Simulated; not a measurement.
## O_i (6-fold void) in Li3VO4 (Pmn2_1), charge 0

How does the lattice of Li3VO4 (Pmn2_1) respond to O_i (6-fold void) at charge 0, and which states lie at the filling edge? The model is a cell of 64 host atoms with 1 O put in.

Method: plane-wave PAW DFT, PBEsol; relaxation and single points of a defect supercell.

### Step 1. The structure

The cell holds 65 atoms: 24 Li, 8 V and 33 O. Cell: a = 9.648 Å, b = 9.648 Å, c = 9.648 Å, α = 98.7°, β = 111.7°, γ = 118.7°. It derives from Li3VO4 (space group Pmn2_1). Nearest the centre at fractional (0.414, 0.165, 0.249): O65 at 0.00 Å, Li23 at 2.02 Å, O33 at 2.02 Å, O42 at 2.02 Å, Li5 at 2.03 Å, Li9 at 2.03 Å, O57 at 2.29 Å, O37 at 2.37 Å.

Screening for the image-charge correction: ε∞ = (3.25, 3.13, 3.33), ε0 = (6.65, 6.29, 7.70), from a response run on this crystal (DFPT, PBEsol) at that run's own cell.

The cell's shortest repeat is 9.6 Å.

### Step 2. Geometry, PBEsol

Random displacements of about 0.05 Å break the site symmetry at the start, so that the relaxation can reach a distorted minimum if there is one. Forces are taken at one point at (¼, ¼, ¼).

File q0.relax/input.yaml:

```yaml
crystal:
  lattice:
    - [-6.28601216, 5.41796067, 4.92165736]
    - [6.28601216, -5.41796067, 4.92165736]
    - [6.28601216, 5.41796067, -4.92165736]
  atoms:
    - { symbol: Li, position: [0.33914451, 0.12883353, 0.45779915] }
    - { symbol: Li, position: [0.33914451, 0.62883353, 0.95779915] }
    - { symbol: Li, position: [0.83914451, 0.12883353, 0.95779915] }
    - { symbol: Li, position: [0.83914451, 0.62883353, 0.45779915] }
    - { symbol: Li, position: [0.42103438, 0.38134536, 0.29220085] }
    - { symbol: Li, position: [0.42103438, 0.88134536, 0.79220085] }
    - { symbol: Li, position: [0.92103438, 0.38134536, 0.79220085] }
    - { symbol: Li, position: [0.92103438, 0.88134536, 0.29220085] }
    - { symbol: Li, position: [0.42103438, 0.12883353, 0.03968902] }
    - { symbol: Li, position: [0.42103438, 0.62883353, 0.53968902] }
    - { symbol: Li, position: [0.92103438, 0.12883353, 0.53968902] }
    - { symbol: Li, position: [0.92103438, 0.62883353, 0.03968902] }
    - { symbol: Li, position: [0.33914451, 0.38134536, 0.71031098] }
    - { symbol: Li, position: [0.33914451, 0.88134536, 0.21031098] }
    - { symbol: Li, position: [0.83914451, 0.38134536, 0.21031098] }
    - { symbol: Li, position: [0.83914451, 0.88134536, 0.71031098] }
    - { symbol: Li, position: [0.08861835, 0.25533765, 0.33328069] }
    - { symbol: Li, position: [0.08861835, 0.75533765, 0.83328069] }
    - { symbol: Li, position: [0.58861835, 0.25533765, 0.83328069] }
    - { symbol: Li, position: [0.58861835, 0.75533765, 0.33328069] }
    - { symbol: Li, position: [0.17205696, 0.25533765, 0.91671931] }
    - { symbol: Li, position: [0.17205696, 0.75533765, 0.41671931] }
    - { symbol: Li, position: [0.67205696, 0.25533765, 0.41671931] }
    - { symbol: Li, position: [0.67205696, 0.75533765, 0.91671931] }
    - { symbol: V, position: [0.08546854, 0.00052658, 0.08494196] }
    - { symbol: V, position: [0.08546854, 0.50052658, 0.58494196] }
    - { symbol: V, position: [0.58546854, 0.00052658, 0.58494196] }
    - { symbol: V, position: [0.58546854, 0.50052658, 0.08494196] }
    - { symbol: V, position: [0.16558462, 0.00052658, 0.66505804] }
    - { symbol: V, position: [0.16558462, 0.50052658, 0.16505804] }
    - { symbol: V, position: [0.66558462, 0.00052658, 0.16505804] }
    - { symbol: V, position: [0.66558462, 0.50052658, 0.66505804] }
    - { symbol: O, position: [0.21519257, 0.1676592, 0.27234663] }
    - { symbol: O, position: [0.21519257, 0.6676592, 0.77234663] }
    - { symbol: O, position: [0.71519257, 0.1676592, 0.77234663] }
    - { symbol: O, position: [0.71519257, 0.6676592, 0.27234663] }
    - { symbol: O, position: [0.41314872, 0.32682811, 0.08632061] }
    - { symbol: O, position: [0.41314872, 0.82682811, 0.58632061] }
    - { symbol: O, position: [0.91314872, 0.32682811, 0.58632061] }
    - { symbol: O, position: [0.91314872, 0.82682811, 0.08632061] }
    - { symbol: O, position: [0.21519257, 0.44284594, 0.54753337] }
    - { symbol: O, position: [0.21519257, 0.94284594, 0.04753337] }
    - { symbol: O, position: [0.71519257, 0.44284594, 0.04753337] }
    - { symbol: O, position: [0.71519257, 0.94284594, 0.54753337] }
    - { symbol: O, position: [0.14531257, 0.44284594, 0.97765337] }
    - { symbol: O, position: [0.14531257, 0.94284594, 0.47765337] }
    - { symbol: O, position: [0.64531257, 0.44284594, 0.47765337] }
    - { symbol: O, position: [0.64531257, 0.94284594, 0.97765337] }
    - { symbol: O, position: [0.14531257, 0.1676592, 0.70246663] }
    - { symbol: O, position: [0.14531257, 0.6676592, 0.20246663] }
    - { symbol: O, position: [0.64531257, 0.1676592, 0.20246663] }
    - { symbol: O, position: [0.64531257, 0.6676592, 0.70246663] }
    - { symbol: O, position: [0.37002561, 0.05452162, 0.81550399] }
    - { symbol: O, position: [0.37002561, 0.55452162, 0.31550399] }
    - { symbol: O, position: [0.87002561, 0.05452162, 0.31550399] }
    - { symbol: O, position: [0.87002561, 0.55452162, 0.81550399] }
    - { symbol: O, position: [0.48901763, 0.05452162, 0.43449601] }
    - { symbol: O, position: [0.48901763, 0.55452162, 0.93449601] }
    - { symbol: O, position: [0.98901763, 0.05452162, 0.93449601] }
    - { symbol: O, position: [0.98901763, 0.55452162, 0.43449601] }
    - { symbol: O, position: [0.49050749, 0.32682811, 0.66367939] }
    - { symbol: O, position: [0.49050749, 0.82682811, 0.16367939] }
    - { symbol: O, position: [0.99050749, 0.32682811, 0.16367939] }
    - { symbol: O, position: [0.99050749, 0.82682811, 0.66367939] }
    - { symbol: O, position: [0.414178, 0.165194, 0.248984] }
  host:
    repeats: [1, 1, 1]
    atoms:
      - { symbol: Li, position: [0.33914451, 0.12883353, 0.45779915] }
      - { symbol: Li, position: [0.33914451, 0.62883353, 0.95779915] }
      # ... 62 more atoms of the perfect host
basis:
  ecutwfc: 420
  xc_grid: 2
hamiltonian:
  xc: pbesol
kpoints:
  mp_grid: { grid: [1, 1, 1], shift: [0.25, 0.25, 0.25] }
scf:
  occupations: { method: fixed }
  max_iter: 60
output:
  forces: true
  charged_corrections:
    epsilon: [3.25, 3.13, 3.33]
    static_epsilon: [6.65, 6.29, 7.7]
    defect_position: [0.414178, 0.165194, 0.248984]
relax:
  f_tol: 0.02
  max_steps: 80
  random_displacement: { amplitude: 0.05, seed: 4525 }
checkpoint:
  write: "../q0.relax.run"
  compress: false
  write_wavefunctions: true
  write_every: 100000
```

Started as:

```
$ dft run input.yaml --threads 4 --pin off --max-ram 7536MiB --backend cpu --events-out ev --progress --plain --runs-dir out
```

Numbers of over 12 decimals in the logs are rounded to 6 here.

What it wrote:

```text
[... repeated set-up lines and file paths are left out, and long positions are rounded to six places ...]
Engine: dft, aarch64-unknown-linux-gnu
Pseudopotentials: kind: paw
Pseudopotential: Li, paw, valence charge 3, recommended cutoff 420 eV (normal), Li.paw
Pseudopotential: V, paw, valence charge 13, recommended cutoff 420 eV (normal), V.paw
Pseudopotential: O, paw, valence charge 6, recommended cutoff 420 eV (normal), O.paw
Functional definition: PBEsol
  exchange = pbesol_x
  correlation = pbesol_c
Crystal: 65 atoms, lattice volume = 670.475 Å³
Basis set: ecut = 420 eV, 13091 PW (Γ), exchange–correlation on 144×144×144 points (8 copies of the dense FFT grid, shifted against one another)
Bands: 252, of which v1, the nominal top of the filled ones, is band 187 counted from 1 (186 counted from 0)
Symmetry: 1 space group operations
k-points: 1
Non-local potential: Li, projectors of the file, l = 0: 3, l = 1: 2, l = 2: 1
Non-local potential: V, projectors of the file, l = 0: 3, l = 1: 2, l = 2: 3, l = 3: 1
Non-local potential: O, projectors of the file, l = 0: 2, l = 1: 2, l = 2: 1
PAW form: soft (Blöchl's): semilocal exchange-correlation on the pseudo side does not see the compensation charge
PAW frozen core: V, regenerated for the run's functional, and the local potential with it (the file was generated under x = pbe(κ = 0.804, μ = 0.219515), c = pbe(β = 0.066725))
PAW frozen core: O, regenerated for the run's functional, and the local potential with it (the file was generated under x = pbe(κ = 0.804, μ = 0.219515), c = pbe(β = 0.066725))
PAW one-centre angular grid: Li, 110 points (default); XC on 64 Gauss nodes
PAW one-centre angular grid: V, 590 points (default); XC on 64 Gauss nodes
PAW one-centre angular grid: O, 110 points (default); XC on 64 Gauss nodes
Initial density: superposition of atomic densities (neutral atoms: chi_scale 0, normalization atom), corrected by the library's trained network
Initial wavefunctions: pseudopotential atomic-orbital guess
Functional: x = pbesol(κ = 0.804, μ = 0.123457), c = pbesol(β = 0.046)
SCF iter   1: F=—  HF=-46525.784558 eV  |F-HF|=—  |Δ(HF+E_count)|=         —  Δρ=2.33e-2  dr2=2.13e0  ethr=1.77e-3  ⟨swp⟩=4.0  Hψ=646  notcnv=0  defer=61
preconditioner: auto → Resta (q_TF=auto, 2.475 Å⁻¹)  ε∞=4.9  [insulator: Δε(μ)=0.131 eV  Ē_g=11.753 eV  n_scr=170 (ndim 8)  ℏωp=23.2 eV  f_vac=0.043  ε∞_Penn≈4.9]
SCF iter   2: F=—  HF=-46526.277365 eV  |F-HF|=—  |Δ(HF+E_count)|=   4.93e-1  Δρ=4.14e-2  dr2=6.80e0  ethr=5.70e-4  ⟨swp⟩=2.0  Hψ=397  notcnv=0  defer=60  recentre
SCF iter   3: F=—  HF=-46525.533997 eV  |F-HF|=—  |Δ(HF+E_count)|=   7.43e-1  Δρ=1.95e-2  dr2=1.32e0  ethr=5.70e-4  ⟨swp⟩=2.0  Hψ=330  notcnv=0  defer=60
SCF iter   4: F=—  HF=-46525.597555 eV  |F-HF|=—  |Δ(HF+E_count)|=   6.36e-2  Δρ=3.26e-2  dr2=3.43e0  ethr=3.54e-4  ⟨swp⟩=2.0  Hψ=262  notcnv=0  defer=63  recentre
SCF iter   5: F=—  HF=-46525.511163 eV  |F-HF|=—  |Δ(HF+E_count)|=   8.64e-2  Δρ=1.87e-2  dr2=1.16e0  ethr=3.54e-4  ⟨swp⟩=2.0  Hψ=196  notcnv=0  defer=60
SCF iter   6: F=—  HF=-46525.454804 eV  |F-HF|=—  |Δ(HF+E_count)|=   5.64e-2  Δρ=1.57e-2  dr2=7.54e-1  ethr=3.11e-4  ⟨swp⟩=2.0  Hψ=194  notcnv=0  defer=59
SCF iter   7: F=—  HF=-46525.589074 eV  |F-HF|=—  |Δ(HF+E_count)|=   1.34e-1  Δρ=3.35e-2  dr2=3.05e0  ethr=2.02e-4  ⟨swp⟩=2.0  Hψ=195  notcnv=0  defer=59  recentre
SCF iter   8: F=—  HF=-46525.590940 eV  |F-HF|=—  |Δ(HF+E_count)|=   1.87e-3  Δρ=3.33e-2  dr2=3.16e0  ethr=2.02e-4  ⟨swp⟩=2.0  Hψ=262  notcnv=0  defer=60
SCF iter   9: F=—  HF=-46525.468115 eV  |F-HF|=—  |Δ(HF+E_count)|=   1.23e-1  Δρ=2.92e-2  dr2=2.37e0  ethr=2.02e-4  ⟨swp⟩=2.0  Hψ=195  notcnv=0  defer=60
SCF iter  10: F=—  HF=-46525.482974 eV  |F-HF|=—  |Δ(HF+E_count)|=   1.49e-2  Δρ=1.83e-2  dr2=9.20e-1  ethr=2.02e-4  ⟨swp⟩=2.0  Hψ=195  notcnv=0  defer=60
SCF iter  11: F=—  HF=-46525.476501 eV  |F-HF|=—  |Δ(HF+E_count)|=   6.47e-3  Δρ=1.79e-2  dr2=8.82e-1  ethr=2.02e-4  ⟨swp⟩=2.0  Hψ=194  notcnv=0  defer=62
SCF iter  12: F=—  HF=-46525.449209 eV  |F-HF|=—  |Δ(HF+E_count)|=   2.73e-2  Δρ=1.53e-2  dr2=7.17e-1  ethr=2.02e-4  ⟨swp⟩=1.0  Hψ=193  notcnv=0  defer=59
SCF iter  13: F=—  HF=-46525.444513 eV  |F-HF|=—  |Δ(HF+E_count)|=   4.70e-3  Δρ=1.18e-2  dr2=3.46e-1  ethr=1.92e-4  ⟨swp⟩=1.0  Hψ=193  notcnv=0  defer=59
SCF iter  14: F=—  HF=-46525.454365 eV  |F-HF|=—  |Δ(HF+E_count)|=   9.85e-3  Δρ=2.70e-2  dr2=2.08e0  ethr=9.24e-5  ⟨swp⟩=1.0  Hψ=193  notcnv=0  defer=59  recentre
SCF iter  15: F=—  HF=-46525.455372 eV  |F-HF|=—  |Δ(HF+E_count)|=   1.01e-3  Δρ=2.74e-2  dr2=2.13e0  ethr=9.24e-5  ⟨swp⟩=1.0  Hψ=193  notcnv=0  defer=59
SCF iter  16: F=—  HF=-46525.443193 eV  |F-HF|=—  |Δ(HF+E_count)|=   1.22e-2  Δρ=9.46e-3  dr2=2.69e-1  ethr=9.24e-5  ⟨swp⟩=1.0  Hψ=193  notcnv=0  defer=59
SCF iter  17: F=—  HF=-46525.442407 eV  |F-HF|=—  |Δ(HF+E_count)|=   7.86e-4  Δρ=6.32e-3  dr2=1.08e-1  ethr=7.20e-5  ⟨swp⟩=1.0  Hψ=193  notcnv=0  defer=59
SCF iter  18: F=—  HF=-46525.441972 eV  |F-HF|=—  |Δ(HF+E_count)|=   4.35e-4  Δρ=1.76e-3  dr2=5.37e-3  ethr=2.89e-5  ⟨swp⟩=1.0  Hψ=193  notcnv=0  defer=59
SCF iter  19: F=—  HF=-46525.441878 eV  |F-HF|=—  |Δ(HF+E_count)|=   9.37e-5  Δρ=5.81e-3  dr2=1.03e-1  ethr=1.44e-6  ⟨swp⟩=1.0  Hψ=260  notcnv=0  defer=59
SCF iter  20: F=—  HF=-46525.441782 eV  |F-HF|=—  |Δ(HF+E_count)|=   9.59e-5  Δρ=4.12e-3  dr2=5.06e-2  ethr=1.44e-6  ⟨swp⟩=1.0  Hψ=193  notcnv=0  defer=59
SCF iter  21: F=—  HF=-46525.441656 eV  |F-HF|=—  |Δ(HF+E_count)|=   1.27e-4  Δρ=2.13e-3  dr2=1.38e-2  ethr=1.44e-6  ⟨swp⟩=1.0  Hψ=193  notcnv=0  defer=59
SCF iter  22: F=—  HF=-46525.441610 eV  |F-HF|=—  |Δ(HF+E_count)|=   4.54e-5  Δρ=1.96e-4  dr2=9.94e-5  ethr=1.44e-6  ⟨swp⟩=1.0  Hψ=193  notcnv=0  defer=59
SCF iter  23: F=—  HF=-46525.441610 eV  |F-HF|=—  |Δ(HF+E_count)|=   9.54e-8  Δρ=2.38e-4  dr2=1.02e-4  ethr=2.66e-8  ⟨swp⟩=1.0  Hψ=193  notcnv=0  defer=59
SCF iter  24: F=—  HF=-46525.441610 eV  |F-HF|=—  |Δ(HF+E_count)|=   5.12e-7  Δρ=8.70e-5  dr2=2.39e-5  ethr=2.66e-8  ⟨swp⟩=1.0  Hψ=193  notcnv=0  defer=59
SCF iter  25: F=-46525.441602 eV  HF=-46525.441610 eV  |F-HF|=7.28e-6  |Δ(HF+E_count)|=   3.06e-8  Δρ=5.54e-5  dr2=9.58e-6  ethr=2.67e-9  ⟨swp⟩=1.0  Hψ=449  notcnv=0
SCF 1 converged in 25 iterations: F = -46525.441602 eV  dr2 = 9.58e-6
  greatest PAW one-centre occupation: 1.000 electrons in one spin orbital (limit 2), on the Li atom at site 4 (counted from 0), in its partial waves of l = 0
relax step   1: F+E_penalty+E_count = -46525.44160241 eV  Δ(F+E_penalty+E_count) = +0.000e0 eV  max|allowed force component| = 4.002e0 eV/Å  Δτ_max = 0.0000 Å  (25 SCF iters, dr2 threshold 1.00e-5 eV, accepted)
[...]
relax step   3: F+E_penalty+E_count = -46528.27684003 eV  Δ(F+E_penalty+E_count) = -1.088e0 eV  max|allowed force component| = 1.977e0 eV/Å  Δτ_max = 0.1948 Å  (10 SCF iters, dr2 threshold 1.00e-4 eV, accepted)
relax step   4: F+E_penalty+E_count = -46529.19533722 eV  Δ(F+E_penalty+E_count) = -9.185e-1 eV  max|allowed force component| = 1.627e0 eV/Å  Δτ_max = 0.1949 Å  (9 SCF iters, dr2 threshold 1.00e-4 eV, accepted)
relax step   5: F+E_penalty+E_count = -46529.29318768 eV  Δ(F+E_penalty+E_count) = -9.785e-2 eV  max|allowed force component| = 3.642e0 eV/Å  Δτ_max = 0.1986 Å  (8 SCF iters, dr2 threshold 1.00e-4 eV, accepted)
relax step   6: F+E_penalty+E_count = -46529.84629371 eV  Δ(F+E_penalty+E_count) = -5.531e-1 eV  max|allowed force component| = 6.220e-1 eV/Å  Δτ_max = 0.2000 Å  (7 SCF iters, dr2 threshold 1.00e-4 eV, accepted)
relax step   7: F+E_penalty+E_count = -46530.03957580 eV  Δ(F+E_penalty+E_count) = -1.933e-1 eV  max|allowed force component| = 7.109e-1 eV/Å  Δτ_max = 0.1412 Å  (9 SCF iters, dr2 threshold 2.42e-5 eV, accepted)
relax step   8: F+E_penalty+E_count = -46530.16656613 eV  Δ(F+E_penalty+E_count) = -1.270e-1 eV  max|allowed force component| = 5.167e-1 eV/Å  Δτ_max = 0.2000 Å  (9 SCF iters, dr2 threshold 3.16e-5 eV, accepted)
relax step   9: F+E_penalty+E_count = -46530.21789102 eV  Δ(F+E_penalty+E_count) = -5.132e-2 eV  max|allowed force component| = 6.489e-1 eV/Å  Δτ_max = 0.1947 Å  (8 SCF iters, dr2 threshold 1.00e-4 eV, accepted)
relax step  10: F+E_penalty+E_count = -46530.28438880 eV  Δ(F+E_penalty+E_count) = -6.650e-2 eV  max|allowed force component| = 3.503e-1 eV/Å  Δτ_max = 0.0845 Å  (7 SCF iters, dr2 threshold 1.00e-4 eV, accepted)
relax step  11: F+E_penalty+E_count = -46530.30350066 eV  Δ(F+E_penalty+E_count) = -1.911e-2 eV  max|allowed force component| = 3.791e-1 eV/Å  Δτ_max = 0.2000 Å  (9 SCF iters, dr2 threshold 3.58e-5 eV, accepted)
relax step  12: F+E_penalty+E_count = -46530.32130941 eV  Δ(F+E_penalty+E_count) = -1.781e-2 eV  max|allowed force component| = 1.561e-1 eV/Å  Δτ_max = 0.0337 Å  (6 SCF iters, dr2 threshold 4.19e-5 eV, accepted)
relax step  13: F+E_penalty+E_count = -46530.36166047 eV  Δ(F+E_penalty+E_count) = -4.035e-2 eV  max|allowed force component| = 4.687e-1 eV/Å  Δτ_max = 0.2000 Å  (9 SCF iters, dr2 threshold 4.13e-6 eV, accepted)
relax step  14: F+E_penalty+E_count = -46530.34651518 eV  Δ(F+E_penalty+E_count) = +1.515e-2 eV  max|allowed force component| = 8.523e-1 eV/Å  Δτ_max = 0.1954 Å  (7 SCF iters, dr2 threshold 3.73e-5 eV, rejected (line search))
relax step  15: F+E_penalty+E_count = -46530.39786963 eV  Δ(F+E_penalty+E_count) = -3.621e-2 eV  max|allowed force component| = 1.945e-1 eV/Å  Δτ_max = 0.0977 Å  (11 SCF iters, accepted)
relax step  16: F+E_penalty+E_count = -46530.40299030 eV  Δ(F+E_penalty+E_count) = -5.121e-3 eV  max|allowed force component| = 4.928e-2 eV/Å  Δτ_max = 0.0247 Å  (7 SCF iters, dr2 threshold 6.51e-6 eV, accepted)
SCF iter   1: F=—  HF=-46530.404170 eV  |F-HF|=—  |Δ(HF+E_count)|=         —  Δρ=6.48e-4  dr2=1.98e-3  ethr=4.62e-6  ⟨swp⟩=4.0  Hψ=451  notcnv=0  defer=60
SCF iter   2: F=—  HF=-46530.403900 eV  |F-HF|=—  |Δ(HF+E_count)|=   2.70e-4  Δρ=3.64e-4  dr2=4.98e-4  ethr=5.31e-7  ⟨swp⟩=2.0  Hψ=393  notcnv=0  defer=63
SCF iter   3: F=—  HF=-46530.403854 eV  |F-HF|=—  |Δ(HF+E_count)|=   4.63e-5  Δρ=1.90e-4  dr2=1.59e-4  ethr=1.33e-7  ⟨swp⟩=2.0  Hψ=323  notcnv=0  defer=60
SCF iter   4: F=—  HF=-46530.403911 eV  |F-HF|=—  |Δ(HF+E_count)|=   5.72e-5  Δρ=1.54e-4  dr2=1.60e-4  ethr=4.26e-8  ⟨swp⟩=2.0  Hψ=342  notcnv=0  defer=60
SCF iter   5: F=—  HF=-46530.403899 eV  |F-HF|=—  |Δ(HF+E_count)|=   1.17e-5  Δρ=3.12e-5  dr2=7.80e-6  ethr=4.26e-8  ⟨swp⟩=2.0  Hψ=323  notcnv=0  defer=60
SCF iter   6: F=—  HF=-46530.403658 eV  |F-HF|=—  |Δ(HF+E_count)|=   2.41e-4  Δρ=1.38e-5  dr2=1.36e-6  ethr=2.09e-9  ⟨swp⟩=2.0  Hψ=290  notcnv=0  defer=60
SCF iter   7: F=—  HF=-46530.403658 eV  |F-HF|=—  |Δ(HF+E_count)|=   8.61e-8  Δρ=5.62e-6  dr2=2.17e-7  ethr=3.63e-10  ⟨swp⟩=2.0  Hψ=347  notcnv=0  defer=60
SCF iter   8: F=—  HF=-46530.403658 eV  |F-HF|=—  |Δ(HF+E_count)|=   4.52e-8  Δρ=4.42e-6  dr2=1.48e-7  ethr=2.67e-11  ⟨swp⟩=4.0  Hψ=631  notcnv=0
SCF iter   9: F=-46530.403658 eV  HF=-46530.403658 eV  |F-HF|=2.80e-9  |Δ(HF+E_count)|=   3.36e-9  Δρ=1.11e-6  dr2=9.06e-9  ethr=2.67e-11  ⟨swp⟩=2.0  Hψ=789  notcnv=0
SCF 17 converged in 9 iterations: F = -46530.403658 eV  dr2 = 9.06e-9
relax step  17: F+E_penalty+E_count = -46530.40365760 eV  Δ(F+E_penalty+E_count) = -6.673e-4 eV  max|allowed force component| = 7.619e-3 eV/Å  Δτ_max = 0.0093 Å  (9 SCF iters, accepted)
NSCF: frozen V_eff on 1 k-points
the band table was solved once a step of the walk had ended and its energy, with any forces and stress, was formed, with the checks that follow a solve (1061 applications of the Hamiltonian). They found nothing against the state; [...]
SCF converged after 9 iterations
Free energy (F): -46530.403658 eV
Harris-Foulkes:  -46530.403658 eV  (|F-HF|=2.80e-9)
Internal energy: -46530.403658 eV  (E = F + TS)
E sigma→0 (E₀):  -46530.403658 eV
Fermi energy:    4.069208 eV
--- Per-component energies (eV) ---
  E_band       = -4916.704784
  E_kinetic    = 9012.860541
  E_local      = -29401.408349  (includes V_loc(G=0)·N_el)
  E_nonlocal   = 409.244884
  E_hartree    = 11407.174910
  E_xc         = -3707.060891
  E_vxc        = -4749.733895  (∫ρ·V_xc dr)
  E_paw        = -14167.070981  (= ΣΔE_a)
  E_vpaw       = -3002.101410  (= ΣTr[D̂ρ^β])
  E_aug_tail   = 0.083703  (compensation charges beyond the density's cutoff)
  E_ewald      = -20086.589409
  E_core_change = 2.361934  (= ΣΔE_core)
  E_smearing   = -0.000000  (= −TS)
  E_closure    = 0.000000  (closes the sum)
  Σ components = -46530.403658   (vs F -46530.403658, Δ=0.00e0)
--- Forces (eV/Å), atoms counted from 1 ---
  atom   1  Li     0.00553994     0.00304134    -0.00047675
  atom   2  Li    -0.00121873    -0.00104778     0.00008039
  [... 2 atoms left out ...]
  atom   5  Li     0.00230250    -0.00127779     0.00154772
  [... 3 atoms left out ...]
  atom   9  Li    -0.00227273    -0.00079306     0.00121518
  [... 4 atoms left out ...]
  atom  14  Li    -0.00445482    -0.00122904    -0.00023667
  [... 8 atoms left out ...]
  atom  23  Li    -0.00063799     0.00061282     0.00205666
  [... 9 atoms left out ...]
  atom  33  O     -0.00266984     0.00062131    -0.00064173
  [... 3 atoms left out ...]
  atom  37  O     -0.00234986     0.00040803    -0.00356046
  [... 4 atoms left out ...]
  atom  42  O      0.00121364     0.00699436     0.00160502
  [... 14 atoms left out ...]
  atom  57  O      0.00069210    -0.00338997     0.00062116
  [... 7 atoms left out ...]
  atom  65  O     -0.00101463    -0.00090602     0.00121089
  max |Σ_I F_I| component: 3.45e-5 eV/Å
--- Band table (eV) ---
  k-point 0: bands = ["-59.8395", "-59.6440", "-59.6377", "-59.6341", [... 244 left out ...] "13.8772", "13.8962", "14.0153", "14.0935"]
--- Relaxed structure (17 steps of the walk, 16 accepted, 0 SCFs on fresh bases) ---
  F+E_penalty+E_count = -46530.40365760 eV   max|allowed force component| = 7.619e-3 eV/Å
  atoms:
    - { symbol: Li, position: [0.356176, 0.116833, 0.481714] }
    - { symbol: Li, position: [0.339572, 0.627809, 0.956805] }
    [... 2 atoms left out ...]
    - { symbol: Li, position: [0.431266, 0.391479, 0.291584] }
    [... 3 atoms left out ...]
    - { symbol: Li, position: [0.419593, 0.125845, 0.036556] }
    [... 4 atoms left out ...]
    - { symbol: Li, position: [0.338348, 0.883294, 0.205939] }
    [... 8 atoms left out ...]
    - { symbol: Li, position: [0.669960, 0.255339, 0.416009] }
    [... 9 atoms left out ...]
    - { symbol: O, position: [0.180905, 0.205528, 0.239701] }
    [... 3 atoms left out ...]
    - { symbol: O, position: [0.414246, 0.326581, 0.082321] }
    [... 4 atoms left out ...]
    - { symbol: O, position: [0.206064, 0.929181, 0.026006] }
    [... 14 atoms left out ...]
    - { symbol: O, position: [0.498553, 0.049767, 0.436797] }
    [... 7 atoms left out ...]
    - { symbol: O, position: [0.296371, 0.144185, 0.287397] }
```

The job ended after 2.1 min (4 threads of Arm Neoverse V2, shared host; peak memory 1.3 GiB; 8.1 min of CPU time).

(Part 1 of 2 ends here.)

[Logs are printed without paths, hosts, clocks, repeated set-up lines and the standing remarks that a program may print on its own settings, such as how far it seeks lower states.]

[Hosts, paths, dates, database ids (printed as entryN), source tags and the programs' standing remarks are cut or masked in the printed files.]

[A defect's name tells the site on which it was built; relaxed atoms can leave that site.]

[For some hosts the program warned that the k-mesh of the response run may be too coarse for force constants and the static dielectric constant; such warnings are not shown here.]
